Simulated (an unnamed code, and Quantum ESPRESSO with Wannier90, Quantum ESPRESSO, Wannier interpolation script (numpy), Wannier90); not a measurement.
## Do two codes agree on the Hall response of NbIr?

The same cell of NbIr goes through two programs. Which numbers are robust?

Main program and level: unnamed code, and Quantum ESPRESSO with Wannier90; PBE, plane waves, spinors with spin–orbit coupling; Wannier interpolation.

## Step 1: The starting structure

It takes space group P4/mmm (No. 123, tetragonal). The conventional cell has a = 2.850 Å, b = 2.850 Å, c = 3.861 Å, α = 90.00°, β = 90.00°, γ = 90.00°. Nearest to Nb lie 8 Ir at 2.79 Å and 4 Nb at 2.85 Å. Nearest to Ir lie 8 Nb at 2.79 Å and 4 Ir at 2.85 Å. Farther neighbours are not listed.

The cell is taken from the Crystallography Open Database. 

## Step 2: SCF on spinors, the unnamed code

A spin Hall current needs spin–orbit coupling here, so the states are spinors from the start. The run fixes the density and the energy scale for the windows of the Wannier step. A path through the zone is solved too, as a test for the model.

input.yaml reads:

```yaml
crystal:
  lattice:
    - [2.850347435, 0.0, 0.0]
    - [0.0, 2.850347435, 0.0]
    - [0.0, 0.0, 3.861]
  atoms:
    - { symbol: Nb, position: [0.5, 0.5, 0.5] }
    - { symbol: Ir, position: [0.0, 0.0, 0.0] }
kpoints:
  mp_grid: { grid: [7, 7, 6] }
  band_path:
    path:
      - [0.0, 0.0, 0.0]
      - [0.0, 0.5, 0.0]
      - [0.5, 0.5, 0.0]
      - [0.0, 0.0, 0.0]
      - [0.0, 0.0, 0.5]
      - [0.0, 0.5, 0.5]
    npoints: 15
scf:
  occupations: { method: fermi_dirac, width: 0.05 }
  n_extra_bands: 24
  max_iter: 120
hamiltonian:
  xc: pbe
  pseudopotentials: { kind: nc_fr }
magnetization:
  noncollinear: true
  spin_orbit: true
basis:
  ecutwfc: 890.0
output:
  write_bands: true
  eigenvalues: true
checkpoint:
  write: ck
```

Started as:

```
$ dft run input.yaml --threads 2 --pin off --max-ram 6144MiB --backend cpu --events-out ev --progress --plain --runs-dir out
```

Numbers of over 12 decimals in the logs are rounded to 6 here.

The program printed:

```text
Warning: basis.ecutwfc = 890 eV is below the records' recommended 1115.666836 eV, and the density's cutoff is lower with it unless basis.ecutrho_ratio is high enough to keep the records' density cutoff: compare with a run at a higher cutoff
scf.n_extra_bands = 24 over 30 filled bands (N_el = 30.0): the run solves 54 bands
Engine: dft, aarch64-unknown-linux-gnu
Pseudopotentials: kind: nc_fr
[...]
k-point 0: bands = [... 26 lower, 21.0171, 21.0171, 21.8633, 21.8633, 23.5534, 23.5534, 25.6885, 25.6885, ... 20 higher]
  k-point 1: bands = [... 26 lower, 20.7314, 20.7314, 21.8875, 21.8875, 22.9627, 22.9627, 24.7260, 24.7260, ... 20 higher]
  k-point 2: bands = [... 26 lower, 20.5769, 20.5769, 21.3674, 21.3674, 22.0001, 22.0001, 23.4512, 23.4512, ... 20 higher]
  k-point 39: bands = [... 26 lower, 19.7973, 19.7973, 20.9821, 20.9821, 23.3724, 23.3724, 24.5004, 24.5004, ... 20 higher]
[key lines of the parts left out:]
SCF converged after 9 iterations
Magnetization: |M| = 0.0000 μB,  M = (+0.0000, +0.0000, +0.0000) μB
Free energy (F): -4834.950698 eV
Fermi energy:    22.031216 eV
```

Run time: 39 s. Hardware: 2 threads of Arm Neoverse V2, shared host; peak memory 0.57 GiB; 78 s of CPU time.

This step gave:

| Item | Value |
| --- | --- |
| Fermi energy | 22.03 eV |

The run, held to time reversal, converged; its Fermi energy lies at 22.03 eV on this program's zero.

The cutoff lies under the one recommended for these potentials, to save time; total energies need not be converged at it.

## Step 3: Overlaps and projections

Hall sums need up to millions of k-points, far too many to solve directly. Wannier functions carry the Hamiltonian from a coarse mesh to any point. States in the frozen window are kept exactly on the mesh, and the wide outer window gives the s and p orbitals states to project on.

Trial orbitals: Nb 5s, Nb 5p, Nb 4d, Ir 6s, Ir 6p and Ir 5d (36 spinor functions). The windows are counted from the Fermi energy of the run before: outer to 39.7 eV above it, frozen to 3.0 eV.

input.yaml, the sections that differ from step 2:

```yaml
kpoints:
  mp_grid: { grid: [7, 7, 6] }
checkpoint:
  read: ck
  post_process_only: true
output:
  wannier:
    kmesh: [5, 5, 4]
    projections:
      - { species: Nb, l: s, shell: 5 }
      - { species: Nb, l: p, shell: 5 }
      - { species: Nb, l: d, shell: 4 }
      - { species: Ir, l: s, shell: 6 }
      - { species: Ir, l: p, shell: 6 }
      - { species: Ir, l: d, shell: 5 }
    seedname: w
    disentanglement: { window: [13.37, 61.74], frozen_window: [13.37, 25.03] }
# crystal, scf, hamiltonian, magnetization, basis: as in step 2
```

The program printed:

```text
[...]
Nb: the file doesn't list 5p, so it is added from the neutral free atom
Ir: the file doesn't list 6p, so it is added from the neutral free atom
[...]
Crystal: 2 atoms, lattice volume = 31.369 Å³
Basis set: ecut = 890 eV, 1883 PW (Γ)
Bands: 54, of which v1, the nominal top of the filled ones, is band 30 counted from 1 (29 counted from 0)
Symmetry: 16 space group operations + 16 with time reversal
[...]
--- Band table (eV; the first three rows and the last of 40) ---
  k-point 0: bands = [... 26 lower, 21.0171, 21.0171, 21.8633, 21.8633, 23.5534, 23.5534, 25.6885, 25.6885, ... 20 higher]
  k-point 1: bands = [... 26 lower, 20.7314, 20.7314, 21.8875, 21.8875, 22.9627, 22.9627, 24.7260, 24.7260, ... 20 higher]
  k-point 2: bands = [... 26 lower, 20.5769, 20.5769, 21.3674, 21.3674, 22.0001, 22.0001, 23.4512, 23.4512, ... 20 higher]
  k-point 39: bands = [... 26 lower, 19.7973, 19.7973, 20.9821, 20.9821, 23.3724, 23.3724, 24.5004, 24.5004, ... 20 higher]
[key lines of the parts left out:]
Magnetization: |M| = 0.0000 μB,  M = (+0.0000, +0.0000, +0.0000) μB
Free energy (F): -4834.950698 eV
Fermi energy:    22.031216 eV
```

Run time: 1.9 min. Hardware: 2 threads; peak memory 1.2 GiB.

The run wrote the overlaps, projections and energies for the next step.

## Step 4: Berry-phase sums

Now the model is summed over the zone. Several meshes show the convergence; the finer ones use the symmetry of the state to skip equivalent points.

A script picks the subspace from the projections, lowers the spread by a short descent, and takes spin and orbital operators from the orthonormalised projections. Pairs of states closer than 0.02 eV are damped in the spin and orbital sums (the key broadening serves the optics alone). Meshes are rounded to multiples of the Wannier mesh, and the results are averaged over the point group, which imposes its zeros and equalities. The tops of the windows are set anew from the energies on the Wannier mesh. The key l_leaves_out drops the listed p shells from the orbital operator. 

berry.in reads:

```
seed = w
model = projections
fermi_energy = 22.03122
temperature = 300
threads = 2
electrons = 14
meshes = 20 20 16  40 40 32  60 60 48
reduce_mesh = true
outer_window = 13.37 60.63
frozen_window = 13.37 25.03
subspace_iterations = 15
spread_steps = 150
start = atomic
l_leaves_out = 2 5  # p shells of the metals
broadening = 0.1
bands_file = bands.tsv
path = 0 0 0  0 0.5 0  0.5 0.5 0  0 0 0  0 0 0.5  0 0.5 0.5
check_window = 1.5
```

Started as:

```
$ python berry.py berry.in
```

The program printed:

```text
Wannier interpolation of Berry-phase quantities

 bands 86, functions 36, k-points 100 (5 5 4), neighbours 6
 states in the outer window: 62 to 68; frozen: 14 to 22
 subspace: Omega_I = 34.8058 A^2 after 15 iterations; least singular value of the projections 3.24e-02; spread descent 150 steps; share on the trial orbitals 0.9852
 total spread 43.9455 A^2
   n      centre (A)                     spread (A^2)
   1    0.8623    1.9860    1.9305     1.4719
   2    1.9854    0.8615    1.9305     1.4718
   3    1.4251    1.4252    2.7740     1.3736
   4    1.4251    1.4252    2.7739     1.3735
   5    1.9863    1.9871    1.9305     1.4717
   6    0.8616    0.8657    1.9305     1.4716
[...]
sums are averaged over 32 operations of the point group (16 with time reversal)
 Fermi level of the model for 14 electrons at 300 K: 22.0239 eV (-7 meV from the typed one)

 bands on the path within 1.5 eV of the Fermi level: miss against the run's own, r.m.s. 33.1 meV, largest 176 meV (780 levels)
 model ready after 25 s

 anomalous Hall conductivity at the Fermi level (S/cm)
   mesh            T = 0: yz          zx          xy    |  T: yz          zx          xy       seconds   points summed
   20   20   16          0.0         0.0         0.0  |         0.0         0.0         0.0       8.2      6400
   40   40   32          0.0         0.0         0.0  |         0.0         0.0         0.0       9.6      7500
   60   60   48          0.0         0.0         0.0  |         0.0         0.0         0.0      24.7     19600
 mesh 20 20 16: spin Hall z:xy x:yz y:zx     198.2     247.1     147.9; orbital    4207.3    3254.7    2381.3; Nernst   0.000   0.000   0.000
 mesh 40 40 32: spin Hall z:xy x:yz y:zx     243.7     242.0     133.3; orbital    4330.0    3285.4    2202.6; Nernst   0.000   0.000   0.000
 mesh 60 60 48: spin Hall z:xy x:yz y:zx     192.0     228.7     115.0; orbital    4199.6    3331.0    2307.9; Nernst   0.000   0.000   0.000
 largest part removed by the averaging on the shifted mesh 20 20 16 (noise of model and mesh): ahc 2, shc 48, ohc 142

 at the Fermi level, T = 300 K: states below 14.000, density of states 1.641 /eV a cell
[...]
plasma energies xx yy zz (eV):    7.613    7.613    7.443
[...]
spin Hall conductivity ((hbar/e) S/cm); rows current, columns field
   x         0.0        0.0        0.0
             0.0        0.0      228.7
             0.0     -115.0        0.0
   y         0.0        0.0     -228.7
             0.0        0.0        0.0
           115.0        0.0        0.0
   z         0.0      192.0        0.0
          -192.0        0.0        0.0
             0.0        0.0        0.0
 orbital (atom-centred) Hall conductivity ((hbar/e) S/cm); rows current, columns field
   x         0.0        0.0        0.0
             0.0        0.0     3331.0
             0.0    -2307.9        0.0
   y         0.0        0.0    -3331.0
             0.0        0.0        0.0
          2307.9        0.0        0.0
   z         0.0     4199.6        0.0
         -4199.6        0.0        0.0
             0.0        0.0        0.0
[...]
done after 68 s
```

The job ended after 68 s (2 threads; peak memory 0.45 GiB).

The model follows the run's bands within 1.5 eV of the Fermi energy to 33 meV r.m.s. and 176 meV at worst, inside the 50 and 400 meV that were set as limits.

On the meshes from coarse to fine the spin Hall component z:xy at 300 K reads 198, 244 and 192 (hbar/e) S/cm. The last step changes it by about 27 %, so the sum is not converged.

T = 300 K, mesh [60, 60, 48]. Spin Hall conductivity against shift of the Fermi energy, zero at the neutral filling; values in (hbar/e) S/cm:

| shift of the Fermi energy (eV) | z:xy | x:yz | y:zx |
| --- | --- | --- | --- |
| -1.50 | 208 | 590 | 610 |
| -1.40 | 192 | 388 | 431 |
| -1.35 | 206 | 365 | 445 |
| -1.25 | 274 | 381 | 514 |
| -1.20 | 302 | 406 | 534 |
| -1.10 | 196 | 503 | 593 |
| -1.00 | -12.5 | 541 | 623 |
| -0.95 | -71.3 | 542 | 641 |
| -0.85 | -20.1 | 535 | 693 |
| -0.75 | 49.4 | 459 | 589 |
| -0.70 | 27.6 | 423 | 511 |
| -0.60 | 43.3 | 348 | 342 |
| -0.55 | 63.2 | 324 | 309 |
| -0.45 | 103 | 334 | 308 |
| -0.35 | 192 | 362 | 315 |
| -0.30 | 225 | 368 | 317 |
| -0.20 | 284 | 362 | 306 |
| -0.10 | 228 | 313 | 234 |
| -0.05 | 205 | 271 | 171 |
| 0.00 | 192 | 229 | 115 |
| 0.05 | 141 | 189 | 68.1 |
| 0.10 | 59.9 | 175 | 25.7 |
| 0.20 | -57.8 | 156 | -26.2 |
| 0.30 | -40.6 | 144 | -9.1 |
| 0.35 | -4.3 | 108 | -10.5 |
| 0.45 | 53.3 | 77.9 | -33.3 |
| 0.55 | 96.2 | 36.8 | -50.7 |
| 0.60 | 109 | 39.8 | -48 |
| 0.70 | 124 | 40.8 | -38.4 |
| 0.75 | 127 | 51.7 | -25.8 |
| 0.85 | 118 | 87 | 18 |
| 0.95 | 121 | 111 | 48.5 |
| 1.00 | 118 | 136 | 71.4 |
| 1.10 | 128 | 173 | 118 |
| 1.20 | 129 | 229 | 175 |
| 1.25 | 127 | 263 | 224 |
| 1.35 | 108 | 320 | 334 |
| 1.40 | 241 | 320 | 346 |
| 1.50 | 464 | 250 | 249 |

## Step 5: SCF on spinors, Quantum ESPRESSO

The second program starts from the same cell.

scf.in reads:

```
&control
  calculation = 'scf', prefix = 'w', outdir = './tmp', pseudo_dir = './pseudo'
/
&system
  ibrav = 0, nat = 2, ntyp = 2
  ecutwfc = 70
  occupations = 'smearing', smearing = 'fd', degauss = 0.003675
  nbnd = 55
  noncolin = .true., lspinorb = .true.
/
&electrons
  conv_thr = 1e-09, mixing_beta = 0.4, mixing_mode = 'plain', electron_maxstep = 100
/
CELL_PARAMETERS angstrom
 2.85034744 0.00000000 0.00000000
 0.00000000 2.85034744 0.00000000
 0.00000000 0.00000000 3.86100000
ATOMIC_SPECIES
 Nb 1.0 Nb.upf
 Ir 1.0 Ir.upf
ATOMIC_POSITIONS crystal
 Nb 0.50000000 0.50000000 0.50000000
 Ir 0.00000000 0.00000000 0.00000000
K_POINTS automatic
 7 7 6 0 0 0
```

Started as:

```
$ OMP_NUM_THREADS=1 mpirun -n 2 pw.x -nk 2 -in scf.in > scf.out
```

The program printed:

```text
[excerpt: banner, timings and solver notes left out]
Program PWSCF v.7.5 starts
     bravais-lattice index     =            0
     lattice parameter (alat)  =       5.3864  a.u.
     unit-cell volume          =     211.6859 (a.u.)^3
     number of atoms/cell      =            2
     number of atomic types    =            2
     number of electrons       =        30.00
     number of Kohn-Sham states=           55
[...]
Called by electrons:
     Called by c_bands:
     Called by *egterg:
     Called by h_psi:
     General routines
     Parallel routines
=------------------------------------------------------------------------------=
   JOB DONE.
=------------------------------------------------------------------------------=
=------------------------------------------------------------------------------=
   JOB DONE.
=------------------------------------------------------------------------------=
[key lines of the parts left out:]
!    total energy              =    -355.36235151 Ry
the Fermi energy is    22.0320 ev
convergence has been achieved in  10 iterations
```

Numbers from this step:

- Fermi energy: 22.03 eV

The run, held to time reversal, converged; its Fermi energy lies at 22.03 eV on this program's zero.

## Step 6: Non-self-consistent run

This interface needs every point of a uniform mesh, without symmetry, and many empty states for the outer window.

nscf.in reads:

```
&control
  calculation = 'nscf', prefix = 'w', outdir = './tmp', pseudo_dir = './pseudo', verbosity = 'low'
/
&system
  ibrav = 0, nat = 2, ntyp = 2
  ecutwfc = 70
  occupations = 'smearing', smearing = 'fd', degauss = 0.003675
  nbnd = 90
  noncolin = .true., lspinorb = .true.
  nosym = .true., noinv = .true.
/
&electrons
  conv_thr = 1e-09, mixing_beta = 0.4, mixing_mode = 'plain', electron_maxstep = 100, diago_full_acc = .true.
/
CELL_PARAMETERS angstrom
 2.85034744 0.00000000 0.00000000
 0.00000000 2.85034744 0.00000000
 0.00000000 0.00000000 3.86100000
ATOMIC_SPECIES
 Nb 1.0 Nb.upf
 Ir 1.0 Ir.upf
ATOMIC_POSITIONS crystal
 Nb 0.50000000 0.50000000 0.50000000
 Ir 0.00000000 0.00000000 0.00000000
K_POINTS crystal
100
 0.0000000000 0.0000000000 0.0000000000 0.01000000
 0.0000000000 0.0000000000 0.2500000000 0.01000000
 0.0000000000 0.0000000000 0.5000000000 0.01000000
 ... (the rest of the uniform mesh)
```

Started as:

```
$ OMP_NUM_THREADS=1 mpirun -n 2 pw.x -nk 2 -in nscf.in > nscf.out
```

The program printed:

```text
[excerpt: banner, timings and solver notes left out]
[banner, memory and clock lines left out]
     bravais-lattice index     =            0
     lattice parameter (alat)  =       5.3864  a.u.
     unit-cell volume          =     211.6859 (a.u.)^3
     number of atoms/cell      =            2
     number of atomic types    =            2
     number of electrons       =        30.00
     number of Kohn-Sham states=           90
     kinetic-energy cutoff     =      70.0000  Ry
     charge density cutoff     =     280.0000  Ry
[...]
Dense  grid:    16807 G-vectors     FFT dimensions: (  30,  30,  40)
     The potential is recalculated from file :
     ./tmp/w.save/charge-density
     Starting wfcs are   40 randomized atomic wfcs +   50 random wfcs
     Band Structure Calculation
     End of band structure calculation
     Number of k-points >= 100: set verbosity='high' to print the bands.
     the Fermi energy is    22.2136 ev
     (compare with:    22.0320 eV, computed in scf)
     XML data file, pseudopotentials, collected wavefunctions
```

## Step 7: The interface to Wannier90

Overlaps between neighbouring points give spreads and the position operator; the spin matrices serve the spin current.

pw2wan.in reads:

```
&inputpp
  outdir = './tmp', prefix = 'w', seedname = 'w'
  write_mmn = .true., write_amn = .true., write_spn = .true., spn_formatted = .true.
/
```

Started as:

```
$ OMP_NUM_THREADS=1 mpirun -n 2 pw2wannier90.x -in pw2wan.in > pw2wannier90.out
```

The program printed:

```text
[excerpt: banner, timings and solver notes left out]
[banner, memory and clock lines left out]
     Reading nscf_save data
     ./tmp/w.save/
     IMPORTANT: XC functional enforced from input :
     Exchange-correlation= PBE
                           (   1   4   3   4   0   0   0)
     Any further DFT definition will be discarded
     Please, verify this is what you really want
     Reading collected, re-writing distributed wavefunctions
      Spin CASE ( non-collinear )
  Wannier mode is: standalone
  -----------------
  *** Reading nnkp
  -----------------
[...]
0.500000    0.500000    0.677286  1  1  1    1.000000
[... cut ...]
  *** Compute  A projections
  Number of local k points =      100
  AMN calculated
  ---------------
  *** Compute  M
  ---------------
  Number of local k points =      100
  MMN calculated
  ------------------
  *** Compute  Spin
  ------------------
  Number of local k points =      100
  SPIN calculated
  *** Orbital terms are not computed
  *** SHC terms are not computed
  ----------------
  *** Write bands
  ----------------
  *** Plot info is not printed
  *** Parity info is not printed
  ------------
  *** Stop pp
  ------------
     Internal routines:
     Internal routines:
```

## Step 8: Wannier90

The subspace is chosen for smoothness across the zone with the frozen states kept; with no localisation steps the functions are the projections of the trial orbitals on that subspace.

w.win reads:

```
num_wann = 36
num_bands = 74
exclude_bands = 1-16
dis_win_max = 63.33
dis_froz_max = 25.03
dis_num_iter = 40
dis_conv_tol = 1e-7
dis_mix_ratio = 0.8
num_iter = 0
conv_tol = 1e-6
conv_window = 4
num_print_cycles = 50
guiding_centres = true
spinors = true
spn_formatted = true
write_u_matrices = true
begin projections
f=0.500000,0.500000,0.500000:s;p;d
f=0.000000,0.000000,0.000000:s;p;d
end projections
begin unit_cell_cart
ang
 2.85034744 0.00000000 0.00000000
 0.00000000 2.85034744 0.00000000
 0.00000000 0.00000000 3.86100000
end unit_cell_cart
begin atoms_frac
Nb 0.50000000 0.50000000 0.50000000
Ir 0.00000000 0.00000000 0.00000000
end atoms_frac
mp_grid = 5 5 4
begin kpoints
 0.0000000000 0.0000000000 0.0000000000
 0.0000000000 0.0000000000 0.2500000000
 0.0000000000 0.0000000000 0.5000000000
 ... (the rest of the uniform mesh)
end kpoints
```

Started as:

```
$ OMP_NUM_THREADS=1 mpirun -n 2 wannier90.x w > wannier90.out
```

The program printed:

```text
[excerpt: banners, tables of k-points and intermediate centres left out]
                                    SYSTEM
                                    ------
                              Lattice Vectors (Ang)
                    a_1     2.850347   0.000000   0.000000
                    a_2     0.000000   2.850347   0.000000
                    a_3     0.000000   0.000000   3.861000
                   Unit Cell Volume:      31.36862  (Ang^3)
                        Reciprocal-Space Vectors (Ang^-1)
                    b_1     2.204358   0.000000   0.000000
[...]
 All done: wannier90 exiting
```

Wannier90's subspace iteration was stopped at its cap, which is common practice; the check of the interpolation is the first test of the model.

Read from the output:

```
gauge-invariant spread : 33.25 Å²
diagonal spread        : 0.001461 Å²
off-diagonal spread    : 23.29 Å²
total spread           : 56.54 Å²
```

Interpolated by postw90 (geninterp) along a path through the zone, the model misses the run's bands near the Fermi energy by 28 meV r.m.s. (176 meV at most).

(Continued in part 2 of 2.)

[Logs and program files are shortened in this print: banners, set-up blocks, solver, clock and traceback lines can be left out without a mark of their own.]

[Logs are printed without paths, hosts, clocks, repeated set-up lines and the standing remarks that a program may print on its own settings, such as how far it seeks lower states.]

[Hosts, paths, dates, database ids (printed as entryN), source tags and the programs' standing remarks are cut or masked in the printed files.]

[Where a cell is said to come from a database of computed structures, the database is the Materials Project.]

[Lattice constants of own cells that a recipe calls measured were typed without a cited source.]
